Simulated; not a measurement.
# The vacancy V_O (site 2) in LiLaO2 (P2_1/c) at charge −1, part 3 of 3

How does the lattice of LiLaO2 (P2_1/c) respond to V_O (site 2) at charge −1, and which states lie at the filling edge? The model is a cell of 64 host atoms with 1 O taken out.

Plane-wave PAW DFT, PBEsol; relaxation and single points of a defect supercell at fixed charge in a uniform background.

So far. Step 3 (Single point on the relaxed structure): Under PBEsol at the first k-point of a 2×2×2 shifted mesh, the highest filled state is spin up, spread over 14 of 63 atoms, and the lowest empty one, 0.39 eV above it, is spin up, spread over 22 of 63 atoms.

**4. A variation**

Level of this step: plane-wave PAW DFT, PBEsol; relaxation of a defect supercell at fixed charge, one choice changed.

The first relaxation is repeated from another random start, with a change in its input.

File qm1_M1.try0/input.yaml:

```yaml
crystal:
  lattice:
    - [-7.10172383, 6.15869257, 5.67639954]
    - [4.55785073, -6.15869257, 5.72242795]
    - [7.10172383, 6.15869257, -5.67639954]
  atoms:
    - { symbol: Li, position: [0.33570452, 0.3238903, 0.34722589] }
    - { symbol: Li, position: [0.33570452, 0.8238903, 0.84722589] }
[... 11 atom lines left out ...]
    - { symbol: Li, position: [0.47666441, 0.5738903, 0.23818579] }
[... 3 atom lines left out ...]
    - { symbol: La, position: [0.31346854, 0.99787746, 0.11403179] }
[... 2 atom lines left out ...]
    - { symbol: La, position: [0.11615433, 0.25212254, 0.06559107] }
[... 6 atom lines left out ...]
    - { symbol: La, position: [0.68653146, 0.50212254, 0.38596821] }
    - { symbol: La, position: [0.38384567, 0.24787746, 0.93440893] }
[... 3 atom lines left out ...]
    - { symbol: O, position: [0.12729314, 0.05250471, 0.16469353] }
[... 2 atom lines left out ...]
    - { symbol: O, position: [0.62729314, 0.55250471, 0.16469353] }
[... 2 atom lines left out ...]
    - { symbol: O, position: [0.61218881, 0.19749529, 0.32478842] }
[... 11 atom lines left out ...]
    - { symbol: O, position: [0.58328271, 0.68499896, 0.47130777] }
[... 1 atom line left out ...]
    - { symbol: O, position: [0.28630881, 0.56500104, 0.14828375] }
[... 7 atom lines left out ...]
    - { symbol: O, position: [0.21369119, 0.93499896, 0.85171625] }
[... 1 atom line left out ...]
    - { symbol: O, position: [0.71369119, 0.93499896, 0.35171625] }
  host:
    repeats: [1, 1, 1]
    atoms:
      - { symbol: Li, position: [0.33570452, 0.3238903, 0.34722589] }
      - { symbol: Li, position: [0.33570452, 0.8238903, 0.84722589] }
      # ... 62 more atoms of the perfect host
total_charge: -1
basis:
  ecutwfc: 420
  xc_grid: 2
hamiltonian:
  xc: pbesol
kpoints:
  mp_grid: { grid: [1, 1, 1], shift: [0.25, 0.25, 0.25] }
magnetization:
  spin_polarized: true
  initial_magnetization: 1
scf:
  occupations: { method: fermi_dirac, width: 0.01 }
  max_iter: 80
output:
  forces: true
  charged_corrections:
    epsilon: [4.5, 4.58, 4.51]
    static_epsilon: [[20.94, 0.0, 1.74], [0.0, 19.87, 0.0], [1.74, 0.0, 23.55]]
    defect_position: [0.387811, 0.302505, 0.175212]
relax:
  f_tol: 0.02
  max_steps: 40
  random_displacement: { amplitude: 0.05, seed: 8709 }
```

Launch:

```
dft run input.yaml --threads 4 --pin off --max-ram 7536MiB --backend cpu --events-out ev --progress --plain --runs-dir out
```

Numbers of over 12 decimals in the logs are rounded to 6 here.

Output:

```text
[...]
Warning: where an SCF of this run starts from atoms to list the orders of its open shells, La (sites 16, 17, 18, 19, 20, 21, 22, 23, 24, 25, 26, 27, 28, 29, 30, 31, from 0) starts with 0.13 μB on its 4f shell, in the place of the 0.02 μB that the deck gives [...]
[...]
Crystal: 63 atoms, lattice volume = 819.245 Å³
Basis set: ecut = 420 eV, 16015 PW (Γ), exchange–correlation on 150×128×150 points (8 copies of the dense FFT grid, shifted against one another)
Bands: 269, of which v1, the nominal top of the filled ones, is band 206 counted from 1 (205 counted from 0)
Symmetry: 1 space group operations
k-points: 1
[...]
Starting moments: Σ|m| = 1 μB on 63 of 63 sites
[...]
SCF iter   1: F=—  HF=-119284.638233 eV  |F-HF|=—  |Δ(HF+E_count)|=         —  Δρ=4.81e-2 (↑4.81e-2 ↓4.76e-2)  dr2=1.08e2  dr2_m=2.57e-1  M=0.922 μB ∫|m|=1.032 μB  β_m=0.30  ethr=3.10e-3  ⟨swp⟩=5.0  Hψ=2002  notcnv=0  defer=55
[...]
SCF iter  14: F=-119298.725409 eV  HF=-119298.725409 eV  |F-HF|=3.45e-8  |Δ(HF+E_count)|=   4.33e-7  Δρ=2.37e-6 (↑2.28e-6 ↓2.37e-6)  dr2=1.04e-7  dr2_m=1.24e-8  M=0.999 μB ∫|m|=1.157 μB  ethr=3.39e-11  ⟨swp⟩=4.0  Hψ=991  notcnv=0
SCF 1 converged in 14 iterations: F = -119298.725409 eV  dr2 = 1.04e-7
[...]
relax step   1: F+E_penalty+E_count = -119298.72540867 eV  Δ(F+E_penalty+E_count) = +0.000e0 eV  max|allowed force component| = 1.033e0 eV/Å  Δτ_max = 0.0000 Å  (14 SCF iters, dr2 threshold 1.00e-5 eV, accepted)
[...]
relax step   2: F+E_penalty+E_count = -119298.30497161 eV  Δ(F+E_penalty+E_count) = +4.204e-1 eV  max|allowed force component| = 1.927e0 eV/Å  Δτ_max = 0.1944 Å  (10 SCF iters, dr2 threshold 6.68e-5 eV, rejected (line search))
[...]
relax step   5: F+E_penalty+E_count = -119299.49578068 eV  Δ(F+E_penalty+E_count) = -3.680e-2 eV  max|allowed force component| = 1.464e-1 eV/Å  Δτ_max = 0.0391 Å  (10 SCF iters, dr2 threshold 3.15e-6 eV, accepted)
[...]
relax step   9: F+E_penalty+E_count = -119299.52068978 eV  Δ(F+E_penalty+E_count) = -8.147e-4 eV  max|allowed force component| = 1.024e-2 eV/Å  Δτ_max = 0.0057 Å  (9 SCF iters, accepted)
NSCF: frozen V_eff on 1 k-points
[...]
SCF converged after 9 iterations
Magnetization: 1.0000 μB (206.0000 up, 205.0000 down)
Absolute magnetization: 1.2785 μB (∫|ρ↑−ρ↓|, with the PAW one-centre terms)
[...]
Per-site moments (μB) at R_I (Å): [(0.015508, 0.782154), (0.000168924, 0.785214), (0.000541158, 0.794461), [... 60 left out ...]
Free energy (F): -119299.520690 eV
[...]
Internal energy: -119299.520690 eV  (E = F + TS)
E sigma→0 (E₀):  -119299.520690 eV
Fermi energy:    12.257038 eV
[...]
--- Forces (eV/Å), atoms counted from 1 ---
  atom   1  Li    -0.00725476    -0.00476512    -0.00535209
  atom   2  Li     0.00217517    -0.00194943    -0.00207306
  [... 11 atoms left out ...]
  atom  14  Li    -0.00132006    -0.00183957     0.00622466
  [... 3 atoms left out ...]
  atom  18  La    -0.00787235    -0.00265734     0.00214388
  [... 2 atoms left out ...]
  atom  21  La    -0.00560386    -0.00271006     0.00542158
  [... 6 atoms left out ...]
  atom  28  La    -0.00179517     0.00051197     0.00113395
  atom  29  La     0.00058463    -0.00199460    -0.00789352
  [... 3 atoms left out ...]
  atom  33  O      0.00996267     0.00598070    -0.00714268
  [... 2 atoms left out ...]
  atom  36  O      0.00862246     0.00523261     0.00358791
  [... 14 atoms left out ...]
  atom  51  O      0.00527228    -0.00037962     0.00128330
  [... 9 atoms left out ...]
  atom  61  O     -0.00224059     0.00071908     0.00892591
[...]
max |Σ_I F_I| component: 1.01e-5 eV/Å
[...]
--- Band table (eV) ---
[...]
--- The result so far, ahead of a search for a lower minimum behind the relaxation; the run's own can be another ---
--- Relaxed structure (9 steps of the walk, 7 accepted, 0 SCFs on fresh bases) ---
  F+E_penalty+E_count = -119299.52068978 eV   max|allowed force component| = 1.024e-2 eV/Å
  atoms:
    - { symbol: Li, position: [0.332534, 0.313682, 0.355957] }
    - { symbol: Li, position: [0.335648, 0.823486, 0.847812] }
[...]
- { symbol: Li, position: [0.496000, 0.604845, 0.246354] }
[...]
- { symbol: La, position: [0.317594, 0.997790, 0.116562] }
[...]
- { symbol: La, position: [0.117092, 0.253622, 0.069126] }
[...]
- { symbol: La, position: [0.688785, 0.500335, 0.386822] }
    - { symbol: La, position: [0.388849, 0.249902, 0.932614] }
[...]
- { symbol: O, position: [0.129931, 0.056543, 0.167310] }
    [... 2 atoms left out ...]
    - { symbol: O, position: [0.624405, 0.549305, 0.162623] }
    [... 14 atoms left out ...]
    - { symbol: O, position: [0.589771, 0.693656, 0.473327] }
    [... 9 atoms left out ...]
    - { symbol: O, position: [0.214785, 0.935218, 0.852434] }
    [... 65 atoms left out ...]
```

Wall time 6.2 min (4 threads of Intel Xeon Platinum 8259CL at 2.50GHz (Skylake/Cascade Lake), shared host); peak memory 2.7 GiB.

The change under test: free moment. Keys that steer the run, such as step limits, occupations and the start, can differ too, as the input shows.

Relaxation path:

| step | energy less that of the first step (eV) | largest force component (eV/Å) |
| --- | --- | --- |
| 1 | 0.0000 | 1.0335 |
| 2 | 0.4204 | 1.9268 |
| 3 | -0.6282 | 0.3027 |
| 4 | -0.7336 | 0.1915 |
| 5 | -0.7704 | 0.1464 |
| 6 | -0.7457 | 0.2478 |
| 7 | -0.7932 | 0.0304 |
| 8 | -0.7945 | 0.0348 |
| 9 | -0.7953 | 0.0102 |

Relaxation steps 2, 6 were tried and not accepted.

The atoms that moved most (Å, from the sites as typed, ahead of the random displacement, the mean shift of all atoms taken out):

| atom | dx | dy | dz | length |
| --- | --- | --- | --- | --- |
| Li14 | 0.062 | -0.028 | 0.238 | 0.247 |
| O56 | 0.124 | 0.038 | -0.141 | 0.191 |
| Li1 | 0.038 | 0.090 | -0.129 | 0.162 |
| O39 | -0.115 | 0.063 | 0.031 | 0.135 |
| Li9 | -0.019 | -0.011 | -0.109 | 0.112 |
| La23 | 0.010 | -0.086 | 0.024 | 0.090 |
| O59 | 0.012 | -0.015 | 0.071 | 0.073 |
| O51 | 0.008 | -0.008 | 0.072 | 0.073 |

With the change (free moment) the relaxation ends 0.000 eV above the first, level with it.

From the caveats of place-levels on the PBEsol run of this state at a 2×2×2 shifted mesh, each cut to its opening words:

- charge −1 (1 μB): it parts from the run at its places by a charge that spreads by about 2.1 Å along one vector (1.4 Å or more is wide), by its potential at epsilon [4.5, 4.58, [...]
- charge −1 (1 μB): its alignment with the host at atomic sites is doubtful: the mean over the far sites moves by -0.0514 eV from their farther parts to their nearer, more than [...]
- charge −1 (1 μB): the far atoms show a dipole or second moment of the defect's charge, for which the correction takes or leaves out 0.092 eV: further moments aren't read, and [...]
- charge −1 (1 μB): its displacements don't fall off away from the defect: farther atoms stand 0.034 Å off the host's places

The relaxation ends 13 meV an atom lower than the displaced start, with a largest force component of 0.010 eV/Å.

**5. Results**

| Quantity | Value |
| --- | --- |
| charge | −1 |
| total moment | 1.00 μB, locked in the input |
| energy gained in the first finished relaxation of this state as set up | 0.81 eV, from the randomly displaced start |
| largest displacement from the ideal sites | 0.26 Å |
| atoms nearest to the centre | Li 2.26, Li 2.37, La 2.48, La 2.53, La 2.54, La 2.55 Å |
| highest filled state at the first k-point | spin up, spread over 14 of 63 atoms |
| lowest empty state at the first k-point | 0.39 eV above it, spin up, spread over 22 of 63 atoms |

What this shows: At charge −1 the cell relaxes by 0.81 eV from its start (a figure that depends in part on that start) in its first finished relaxation; after the last one (PBEsol) atoms stand up to 0.26 Å from the ideal sites; at the first k-point the highest filled state is spread over 14 of 63 atoms and the lowest empty one lies 0.39 eV above it. place-levels (PBEsol) holds charge −1 at 1 μB, and puts (0/−1) at 3.70 eV above the valence top, with a gap of 3.74 eV. The energy fell by 0.808 eV from the randomly displaced start; against the sites as typed, Li14 ends farthest off, by 0.26 Å, once the mean shift is taken out. Against a neutral run at the same places, place-levels reads the difference in charge as wide (2.05 Å where it is widest against the cell, wide from 1.45 Å); the carrier so read can be that of either run. Under PBEsol the spin or a carrier reads as spread out; as far as it is, those hyperfine couplings shrink as the cell grows and aren't those of a centre alone. With the change (free moment) the relaxation ends 0.000 eV above the first, level with it. Limits: PBEsol makes the gap too small and tends to spread out bound carriers; spin–orbit coupling, which can matter with heavy atoms, is left out.

[Logs are printed without paths, hosts, clocks, repeated set-up lines and the standing remarks that a program may print on its own settings, such as how far it seeks lower states.]

[Hosts, paths, dates, database ids (printed as entryN), source tags and the programs' standing remarks are cut or masked in the printed files.]

[A defect's name tells the site on which it was built; relaxed atoms can leave that site.]

[For some hosts the program warned that the k-mesh of the response run may be too coarse for force constants and the static dielectric constant; such warnings are not shown here.]
